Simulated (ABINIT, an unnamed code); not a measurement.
# Ta (Im-3m): phonons and their coupling to the electrons, part 4 of 7

How strong is the electron-phonon coupling in Ta (Im-3m)?

ABINIT 10.8.3; DFT PBE, scalar-relativistic, plane waves, PseudoDojo norm-conserving pseudopotentials.

So far. Step 4 (Self-consistent run for the response): The cell stands at -0.57 GPa: the relaxation ran with a smoothed and higher cutoff, and the difference is a stress of the finite basis. Step 7 (Dispersion): All branches are real along the path. The relaxed cell has a = 3.320 Å (conventional setting).

### 8. Sums over the zone

Sums over the zone need many more wavevectors than were solved, so the interpolation is sampled on a dense mesh.

anaddb.abi

```
ddb_filepath "all_DDB"
output_file "anaddb.abo"
outdata_prefix "anaddb"
ifcflag 1
ngqpt 6 6 6
nqshft 1
q1shft 0.0 0.0 0.0
asr 1
chneut 0
dipdip 0
dipquad 0
quadquad 0
prtdos 2
ng2qpt 19 19 19
dosdeltae 4.5563e-06
ntemper 11
temperinc 100.0
tempermin 0.0
```

Command:

```sh
$ OMP_NUM_THREADS=1 anaddb anaddb.abi > anaddb.log
```

Numbers of over 12 decimals in the logs are rounded to 6 here.

anaddb.abo, the main output file:

```text
-outvars_anaddb: echo values of input variables ----------------------

 Flags :
     ifcflag         1
 Miscellaneous information :
         asr         1
      chneut         0
 Interatomic Force Constants Inputs :
      dipdip         0
     dipquad         0
    quadquad         0
      ifcana         0
      ifcout         0
 Description of grid 1 :
        brav         1
       ngqpt         6         6         6
      nqshft         1
      q1shft
                     0.00000000E+00  0.00000000E+00  0.00000000E+00
 Phonon DOS information :
   dosdeltae  4.55630000E-06
    dossmear  4.55633525E-06
 Description of grid 2 (Fourier interp. or BZ sampling):
      ng2qpt        19        19        19
      ngrids         4
      q2shft         0.00000000E+00  0.00000000E+00  0.00000000E+00

================================================================================

 read the DDB information and perform some checks

  ==== Info on the Cryst% object ====
 Real(R)+Recip(G) space primitive vectors, cartesian coordinates (Bohr,Bohr^-1):
 R(1)= -3.1365966  3.1365966  3.1365966  G(1)=  0.0000000  0.1594084  0.1594084
 R(2)=  3.1365966 -3.1365966  3.1365966  G(2)=  0.1594084  0.0000000  0.1594084
 R(3)=  3.1365966  3.1365966 -3.1365966  G(3)=  0.1594084  0.1594084  0.0000000
 Unit cell volume ucvol=  1.2343434E+02 bohr^3
 Angles (23,13,12)=  1.09471221E+02  1.09471221E+02  1.09471221E+02 degrees
 Time-reversal symmetry is present
 Reduced atomic positions [iatom, xred, symbol]:
    1)    0.0000000  0.0000000  0.0000000  Ta

 DDB file with 16 blocks has been read.

================================================================================

 Calculation of the interatomic forces

       Homogeneous q point set in the B.Z.
 Grid q points  :      216
 greater than 80, so only write 20 of them
  1)   0.00000000E+00  0.00000000E+00  0.00000000E+00
  2)   1.66666667E-01  0.00000000E+00  0.00000000E+00
  3)   3.33333333E-01  0.00000000E+00  0.00000000E+00
  4)   5.00000000E-01  0.00000000E+00  0.00000000E+00
  5)  -3.33333333E-01  0.00000000E+00  0.00000000E+00
  6)  -1.66666667E-01  0.00000000E+00  0.00000000E+00
  7)   0.00000000E+00  1.66666667E-01  0.00000000E+00
  8)   1.66666667E-01  1.66666667E-01  0.00000000E+00
  9)   3.33333333E-01  1.66666667E-01  0.00000000E+00
 10)   5.00000000E-01  1.66666667E-01  0.00000000E+00
 11)  -3.33333333E-01  1.66666667E-01  0.00000000E+00
 12)  -1.66666667E-01  1.66666667E-01  0.00000000E+00
 13)   0.00000000E+00  3.33333333E-01  0.00000000E+00
 14)   1.66666667E-01  3.33333333E-01  0.00000000E+00
 15)   3.33333333E-01  3.33333333E-01  0.00000000E+00
 16)   5.00000000E-01  3.33333333E-01  0.00000000E+00
 17)  -3.33333333E-01  3.33333333E-01  0.00000000E+00
 18)  -1.66666667E-01  3.33333333E-01  0.00000000E+00
 19)   0.00000000E+00  5.00000000E-01  0.00000000E+00
 20)   1.66666667E-01  5.00000000E-01  0.00000000E+00

 The interatomic forces have been obtained

================================================================================

 Calculation of phonon density of states

 Average speed of sound partial sums:     0.1043822554E-02 (at units)
-                                   =           2.2836 [km/s]

 Debye frequency from partial sums:     0.8171435141E-03 (Ha)
-                                 =     0.5376546040E+01 (THz)
-Debye temperature from partial sums:     0.2580335134E+03 (K)

 Average speed of sound:     0.1071294627E-02 (at units)
-                      =           2.3437 [km/s]

 Debye frequency from DOS:     0.8386496849E-03 (Ha)
-                        =     0.5518049846E+01 (THz)
-Debye temperature from DOS:     0.2648246250E+03 (K)

-
```

Read from the output:

```
share of modes beyond 3i cm⁻¹ on the dense interpolated mesh : 0
zero-point energy per atom                                   : 20.82 meV
heat capacity at 300 K                                       : 24.32 J/(mol atoms K)
vibrational entropy at 300 K                                 : 41.85 J/(mol atoms K)
```

The phonon density of states has structure finer than the step of the table below, so its rows give means over 10 cm⁻¹, whole bins alone (the curve runs from -30 to 193 cm⁻¹). Peaks (cm⁻¹: height): 90.0: 0.0701, 139.0: 0.134.

Tetrahedra. The phonon density of states by wavenumber; means over each step:

| wavenumber (cm⁻¹) | phonon density of states (1/cm⁻¹/cell) |
| --- | --- |
| 0 | 4.0e-6 |
| 10 | 1.2e-4 |
| 20 | 7.2e-4 |
| 30 | 0.00195 |
| 40 | 0.00395 |
| 50 | 0.00646 |
| 60 | 0.00896 |
| 70 | 0.0119 |
| 80 | 0.0173 |
| 90 | 0.0437 |
| 100 | 0.0270 |
| 110 | 0.0255 |
| 120 | 0.0263 |
| 130 | 0.0357 |
| 140 | 0.0744 |
| 150 | 0.0140 |
| 160 | 0.00597 |
| 170 | 0 |

Harmonic thermodynamic functions per atom, summed over the density of states scaled to three modes an atom; melting is ignored. Thermodynamic functions:

| T (K) | F_vib (meV/atom) | S (J/mol-atom/K) | C_V (J/mol-atom/K) |
| --- | --- | --- | --- |
| 0 | 20.82 | 0 | 0 |
| 50 | 19.99 | 5.581 | 11.51 |
| 100 | 14.11 | 16.79 | 20.02 |
| 200 | -11.95 | 32.13 | 23.56 |
| 300 | -50.6 | 41.85 | 24.32 |
| 400 | -97.79 | 48.89 | 24.59 |
| 500 | -151.4 | 54.39 | 24.71 |
| 600 | -210.2 | 58.91 | 24.78 |
| 700 | -273.3 | 62.73 | 24.83 |
| 800 | -340.1 | 66.05 | 24.85 |
| 900 | -410.1 | 68.97 | 24.87 |
| 1000 | -482.9 | 71.6 | 24.89 |

At 300 K the heat capacity has reached 97 % of the Dulong-Petit value.

### 9. Levels on a dense mesh

The coupling is a sum over pairs of states at the Fermi level and needs a much denser mesh than the density does.

nscf.abi

```
# bands on a dense mesh
iscf -2
getden_filepath "gso_DEN"
tolwfr 1.0d-16
nbdbuf 2
prtwf 1

# basis, mesh and filling
ecut 25.0
ngkpt 24 24 24
nshiftk 1
shiftk 0.0 0.0 0.0
istwfk *1
occopt 7
tsmear 0.01
nband 12
nstep 100
diemac 1000000.0
prtebands 0
prtgsr 0

# cell and atoms
acell 5.43274471 5.43274471 5.43274471
rprim 
    -0.5773502692 0.5773502692 0.5773502692
    0.5773502692 -0.5773502692 0.5773502692
    0.5773502692 0.5773502692 -0.5773502692
ntypat 1
znucl 73
natom 1
typat 1
xred 
    0.0 0.0 0.0
pp_dirpath "./pseudo"
pseudos "Ta.upf"
```

Command:

```sh
$ OMP_NUM_THREADS=1 mpirun -n 16 abinit nscf.abi > nscf.log
```

nscf.abo, the main output file:

```text
[banners, grids, parts of the stress and lines that vanish by symmetry left out]
- input  file    -> nscf.abi
- output file    -> nscf.abo
- root for input  files -> nscfi
[...]
Symmetries : space group Im -3 m (#229); Bravais cI (body-center cubic)
[...]
mpw =         749          nfft =       19683          nkpt =         413
[...]
== DATASET  1 ==================================================================
[...]
cutoff_energies: {ecut:  25.0, pawecutdg:  -1.0, }
[...]
-outvars: echo values of variables after computation
            acell      5.4327447100E+00  5.4327447100E+00  5.4327447100E+00 Bohr
================================================================================
```

### 10. Electron-phonon sums

The double-delta sum over the Fermi surface is done by tetrahedra, which need no width.

eph.abi

```
# electron-phonon driver
optdriver 7
eph_task 1
getwfk_filepath "nscfo_WFK"
getddb_filepath "all_DDB"
getdvdb_filepath "all_DVDB"
ddb_ngqpt 6 6 6
eph_intmeth 2
eph_fsewin 0.15
symdynmat 0
dipdip 0
dipquad 0
quadquad 0
ph_ngqpt 18 18 18
ph_nqshift 1
ph_qshift 0.0 0.0 0.0
ph_intmeth 1
ph_smear 3.0 meV
ph_ndivsm 8
ph_nqpath 6
ph_qpath 
    0.0 0.0 0.0
    0.5 -0.5 0.5
    0.0 0.0 0.5
    0.0 0.0 0.0
    0.25 0.25 0.25
    0.5 -0.5 0.5
prtphdos 0

# basis, mesh and filling
ecut 25.0
ngkpt 24 24 24
nshiftk 1
shiftk 0.0 0.0 0.0
istwfk *1
occopt 7
tsmear 0.01
nband 12
nstep 100
diemac 1000000.0
prtebands 0
prtgsr 0

# cell and atoms
acell 5.43274471 5.43274471 5.43274471
rprim 
    -0.5773502692 0.5773502692 0.5773502692
    0.5773502692 -0.5773502692 0.5773502692
    0.5773502692 0.5773502692 -0.5773502692
ntypat 1
znucl 73
natom 1
typat 1
xred 
    0.0 0.0 0.0
pp_dirpath "./pseudo"
pseudos "Ta.upf"
```

Command:

```sh
$ mrgdv merge all_DVDB dfpt_gammao_POT1 dfpt_qo_DS10_POT1 dfpt_qo_DS10_POT3 dfpt_qo_DS11_POT1 dfpt_qo_DS11_POT3 dfpt_qo_DS12_POT1 dfpt_qo_DS12_POT2 dfpt_qo_DS12_POT3 dfpt_qo_DS13_POT1 dfpt_qo_DS14_POT1 dfpt_qo_DS14_POT3 dfpt_qo_DS15_POT1 dfpt_qo_DS1_POT1 dfpt_qo_DS1_POT2 dfpt_qo_DS2_POT1 dfpt_qo_DS2_POT2 dfpt_qo_DS3_POT1 dfpt_qo_DS3_POT2 dfpt_qo_DS4_POT1 dfpt_qo_DS4_POT3 dfpt_qo_DS5_POT1 dfpt_qo_DS5_POT2 dfpt_qo_DS5_POT3 dfpt_qo_DS6_POT1 dfpt_qo_DS6_POT3 dfpt_qo_DS7_POT1 dfpt_qo_DS8_POT1 dfpt_qo_DS8_POT2 dfpt_qo_DS9_POT1
$ OMP_NUM_THREADS=1 mpirun -n 16 abinit eph.abi > eph.log
```

eph.abo, the main output file:

```text
[banners, grids, parts of the stress and lines that vanish by symmetry left out]
- input  file    -> eph.abi
- output file    -> eph.abo
- root for input  files -> ephi
- root for output files -> epho

 Symmetries : space group Im -3 m (#229); Bravais cI (body-center cubic)
================================================================================
 Values of the parameters that define the memory need of the present run
     intxc =       0    ionmov =       0      iscf =       7    lmnmax =       8
     lnmax =       8     mgfft =      27  mpssoang =       4    mqgrid =    3001
     natom =       1  nloc_mem =       1    nspden =       1   nspinor =       1
    nsppol =       1      nsym =      48    n1xccc =    2501    ntypat =       1
    occopt =       7   xclevel =       2
-    mband =          12        mffmem =           1         mkmem =          26
       mpw =         749          nfft =       19683          nkpt =         413
================================================================================
================================================================================

--------------------------------------------------------------------------------
------------- Echo of variables that govern the present computation ------------
--------------------------------------------------------------------------------
-
- outvars: echo of selected default values
-   iomode0 =  0 , fftalg0 =312 , wfoptalg0 =  0
-
- outvars: echo of global parameters not present in the input file
-  max_nthreads =    1
-
 -outvars: echo values of preprocessed input variables --------
            acell      5.4327447100E+00  5.4327447100E+00  5.4327447100E+00 Bohr
              amu      1.80947900E+02
        ddb_ngqpt        6    6    6
           dipdip           0
          dipquad           0
             ecut      2.50000000E+01 Hartree
       eph_fsewin      1.50000000E-01 Hartree
-          fftalg         312
           istwfk        1    0    0    0    0    0    0    0    0    0
                         0    0    1    0    0    0    0    0    0    0
                         0    0    0    0    0    0    0    0    0    0
                         0    0    0    0    0    0    0    0    0    0
                         0    0    0    0    0    0    0    0    0    0
                       outvar_i_n : Printing only first  50 k-points.
              ixc     -101130
              kpt      0.00000000E+00  0.00000000E+00  0.00000000E+00
                       4.16666667E-02  0.00000000E+00  0.00000000E+00
                       8.33333333E-02  0.00000000E+00  0.00000000E+00
                       1.25000000E-01  0.00000000E+00  0.00000000E+00
                       [...]
                       outvar_i_n : Printing only first  50 k-points.
         kptrlatt       24    0    0      0   24    0      0    0   24
          kptrlen      1.30385873E+02
P           mkmem          26
            natom           1
            nband          12
            ngfft          27      27      27
             nkpt         413
            nstep         100
             nsym          48
           ntypat           1
              occ      2.000000  2.000000  2.000000  2.000000  2.000000  2.000000
                       1.000000  0.000000  0.000000  0.000000  0.000000  0.000000
                       2.000000  2.000000  2.000000  2.000000  2.000000  2.000000
                       1.000000  0.000000  0.000000  0.000000  0.000000  0.000000
                       [...]
                       prtocc : prtvol=0, do not print more k-points.
           occopt           7
        optdriver           7
       ph_intmeth        1
        ph_ndivsm           8
         ph_ngqpt       18   18   18
        ph_nqpath           6
         ph_smear      1.10247967E-04 Hartree
        prtebands           0
           prtgsr           0
         prtphdos           0
         quadquad           0
            rprim     -5.7735026920E-01  5.7735026920E-01  5.7735026920E-01
                       5.7735026920E-01 -5.7735026920E-01  5.7735026920E-01
                       5.7735026920E-01  5.7735026920E-01 -5.7735026920E-01
          spgroup         229
        symdynmat        0
           symrel      1  0  0   0  1  0   0  0  1      -1  0  0   0 -1  0   0  0 -1
                      -1 -1 -1   0  0  1   0  1  0       1  1  1   0  0 -1   0 -1  0
                       0  1  0   1  0  0  -1 -1 -1       0 -1  0  -1  0  0   1  1  1
                       0  0  1  -1 -1 -1   1  0  0       0  0 -1   1  1  1  -1  0  0
                       [...]
            typat      1
              wtk        0.00007    0.00087    0.00087    0.00087    0.00087    0.00087
                         0.00087    0.00087    0.00087    0.00087    0.00087    0.00087
                         0.00043    0.00174    0.00347    0.00347    0.00347    0.00347
                         0.00347    0.00347    0.00347    0.00347    0.00347    0.00347
                       [...]
                       outvars : Printing only first  50 k-points.
            znucl       73.00000

================================================================================

 chkinp: Checking input parameters for consistency.

================================================================================
== DATASET  1 ==================================================================
-   mpi_nproc: 16, omp_nthreads: 1 (-1 if OMP is not activated)

--- !DatasetInfo
iteration_state: {dtset: 1, }
dimensions: {natom: 1, nkpt: 413, mband: 12, nsppol: 1, nspinor: 1, nspden: 1, mpw: 749, }
cutoff_energies: {ecut:  25.0, pawecutdg:  -1.0, }
electrons: {nelect:   1.30000000E+01, charge:   0.00000000E+00, occopt:   7.00000000E+00, tsmear:   1.00000000E-02, }
meta: {optdriver: 7, eph_task: 1, }
...

 mkfilename: getwfk from: nscfo_WFK

 mkfilename: getddb from: all_DDB

 mkfilename: getdvdb from: all_DVDB

- Reading GS states from WFK file: nscfo_WFK
- Reading DDB from file: all_DDB
- Reading DVDB from file: all_DVDB

  ==== Info on the Cryst% object ====
 Real(R)+Recip(G) space primitive vectors, cartesian coordinates (Bohr,Bohr^-1):
 R(1)= -3.1365966  3.1365966  3.1365966  G(1)=  0.0000000  0.1594084  0.1594084
 R(2)=  3.1365966 -3.1365966  3.1365966  G(2)=  0.1594084  0.0000000  0.1594084
 R(3)=  3.1365966  3.1365966 -3.1365966  G(3)=  0.1594084  0.1594084  0.0000000
 Unit cell volume ucvol=  1.2343434E+02 bohr^3
 Angles (23,13,12)=  1.09471221E+02  1.09471221E+02  1.09471221E+02 degrees
 Time-reversal symmetry is present
 Reduced atomic positions [iatom, xred, symbol]:
    1)    0.0000000  0.0000000  0.0000000  Ta

 DDB file with 16 blocks has been read.
- Cannot find dielectric tensor and Born effective charges in DDB file: all_DDB
 Values initialized with zeros.
- Cannot find quadrupole tensor in DDB file: all_DDB
 Values initialized with zeros.
       Homogeneous q point set in the B.Z.
 Grid q points  :      216
 greater than 80, so only write 20 of them
  1)   0.00000000E+00  0.00000000E+00  0.00000000E+00
  2)   1.66666667E-01  0.00000000E+00  0.00000000E+00
  3)   3.33333333E-01  0.00000000E+00  0.00000000E+00
  4)   5.00000000E-01  0.00000000E+00  0.00000000E+00
  5)  -3.33333333E-01  0.00000000E+00  0.00000000E+00
  6)  -1.66666667E-01  0.00000000E+00  0.00000000E+00
  7)   0.00000000E+00  1.66666667E-01  0.00000000E+00
  8)   1.66666667E-01  1.66666667E-01  0.00000000E+00
  9)   3.33333333E-01  1.66666667E-01  0.00000000E+00
 10)   5.00000000E-01  1.66666667E-01  0.00000000E+00
 11)  -3.33333333E-01  1.66666667E-01  0.00000000E+00
 12)  -1.66666667E-01  1.66666667E-01  0.00000000E+00
 13)   0.00000000E+00  3.33333333E-01  0.00000000E+00
 14)   1.66666667E-01  3.33333333E-01  0.00000000E+00
 15)   3.33333333E-01  3.33333333E-01  0.00000000E+00
 16)   5.00000000E-01  3.33333333E-01  0.00000000E+00
 17)  -3.33333333E-01  3.33333333E-01  0.00000000E+00
 18)  -1.66666667E-01  3.33333333E-01  0.00000000E+00
 19)   0.00000000E+00  5.00000000E-01  0.00000000E+00
 20)   1.66666667E-01  5.00000000E-01  0.00000000E+00

 The interatomic forces have been obtained

--- Pseudopotential description ------------------------------------------------
- pspini: atom type   1  psp file is ./pseudo/Ta.upf

   2.81919910E+02                                ecore*ucvol(ha*bohr**3)
--------------------------------------------------------------------------------

 Linear tetrahedron method.
 Mesh step:  10.0 (meV) with npts: 9486
 From emin: -59.2 to emax:  35.6 (eV)
 Number of k-points in the IBZ: 413
 Fermi level:   1.33309531E+01 (eV)
 Total electron DOS at Fermi level in states/eV:   1.35745470E+00
 Total number of electrons at eF:   13.0

- Writing electron DOS to file: epho_EDOS

 ==== Fermi surface info ====
 FS integration done with tetrahedron method
 Total number of k-points in the full mesh: 13824
 For spin: 1
    Number of BZ k-points close to the Fermi surface: 13824 [100.0 %]
    Maximum number of bands crossing the Fermi level: 6
    min band: 5
    Max band: 10

 q-point =    0.000000E+00    0.000000E+00    0.000000E+00
 Mode number    Frequency (Ha)  Linewidth (Ha)  Lambda(q,n)
    1        0.000000E+00    0.000000E+00    0.000000E+00
    2        0.000000E+00    0.000000E+00    0.000000E+00
    3        0.000000E+00    0.000000E+00    0.000000E+00

 q-point =    1.666667E-01    0.000000E+00    0.000000E+00
 Mode number    Frequency (Ha)  Linewidth (Ha)  Lambda(q,n)
    1        1.745268E-04    1.969500E-06    5.571937E-01
    2        2.214797E-04    1.379405E-06    2.423250E-01
    3        3.927955E-04    6.635631E-06    3.706152E-01

 q-point =    3.333333E-01    0.000000E+00    0.000000E+00
 Mode number    Frequency (Ha)  Linewidth (Ha)  Lambda(q,n)
    1        3.474234E-04    3.890379E-06    2.777461E-01
    2        4.819379E-04    1.622913E-06    6.021256E-02
    3        5.683999E-04    1.697206E-05    4.526897E-01

 q-point =    5.000000E-01    0.000000E+00    0.000000E+00
 Mode number    Frequency (Ha)  Linewidth (Ha)  Lambda(q,n)
    1        3.978816E-04    4.416673E-06    2.404151E-01
    2        6.217714E-04    1.227018E-05    2.735039E-01
    3        6.418209E-04    4.901625E-06    1.025384E-01

 q-point =    1.666667E-01    1.666667E-01    0.000000E+00
 Mode number    Frequency (Ha)  Linewidth (Ha)  Lambda(q,n)
    1        2.942579E-04    6.804753E-06    6.772206E-01
    2        3.237211E-04    3.833605E-06    3.152386E-01
[...]
q-point =    3.333333E-01    1.666667E-01    0.000000E+00
 Mode number    Frequency (Ha)  Linewidth (Ha)  Lambda(q,n)
[...]
q-point =    3.333333E-01    3.333333E-01    0.000000E+00
 Mode number    Frequency (Ha)  Linewidth (Ha)  Lambda(q,n)
[...]
q-point =    1.666667E-01    1.666667E-01    1.666667E-01
 Mode number    Frequency (Ha)  Linewidth (Ha)  Lambda(q,n)
[...]
q-point =    3.333333E-01    1.666667E-01    1.666667E-01
 Mode number    Frequency (Ha)  Linewidth (Ha)  Lambda(q,n)
[...]
q-point =   -1.666667E-01    1.666667E-01    1.666667E-01
 Mode number    Frequency (Ha)  Linewidth (Ha)  Lambda(q,n)
[...]
q-point =   -3.333333E-01    3.333333E-01    1.666667E-01
 Mode number    Frequency (Ha)  Linewidth (Ha)  Lambda(q,n)
[...]
q-point =    5.000000E-01    5.000000E-01    1.666667E-01
 Mode number    Frequency (Ha)  Linewidth (Ha)  Lambda(q,n)
[...]
q-point =   -3.333333E-01    5.000000E-01    1.666667E-01
 Mode number    Frequency (Ha)  Linewidth (Ha)  Lambda(q,n)
[...]
q-point =   -3.333333E-01    3.333333E-01    3.333333E-01
 Mode number    Frequency (Ha)  Linewidth (Ha)  Lambda(q,n)
[...]
3        6.410981E-04    9.558717E-06    2.004125E-01

 q-point =    5.000000E-01    5.000000E-01    3.333333E-01
 Mode number    Frequency (Ha)  Linewidth (Ha)  Lambda(q,n)
    1        6.468364E-04    9.581559E-06    1.973428E-01
    2        6.892404E-04    1.178742E-05    2.138214E-01
    3        7.229903E-04    8.019744E-06    1.322116E-01

 q-point =    5.000000E-01    5.000000E-01    5.000000E-01
 Mode number    Frequency (Ha)  Linewidth (Ha)  Lambda(q,n)
    1        7.443077E-04    1.635454E-06    2.543943E-02
    2        7.443077E-04    1.635294E-06    2.543694E-02
    3        7.443077E-04    2.431213E-06    3.781743E-02

 lambda=   0.8254

== END DATASET(S) ==============================================================
================================================================================

 -outvars: echo values of variables after computation
            acell      5.4327447100E+00  5.4327447100E+00  5.4327447100E+00 Bohr
           etotal      0.0000000000E+00
            fcart      0.0000000000E+00  0.0000000000E+00  0.0000000000E+00
           strten      0.0000000000E+00  0.0000000000E+00  0.0000000000E+00
================================================================================
```

Numbers from this step:

* electron-phonon coupling constant: 0.8254
* density of states at the Fermi level: 1.357 states/eV/cell
* logarithmic mean frequency weighted by the coupling: 142 K

[end of part 4 of 7]

[Host names and launcher messages were left out of these logs when they were recorded.]

[Logs are printed without paths, hosts, clocks, repeated set-up lines and the standing remarks that a program may print on its own settings, such as how far it seeks lower states.]

[Hosts, paths, dates, database ids (printed as entryN), source tags and the programs' standing remarks are cut or masked in the printed files.]
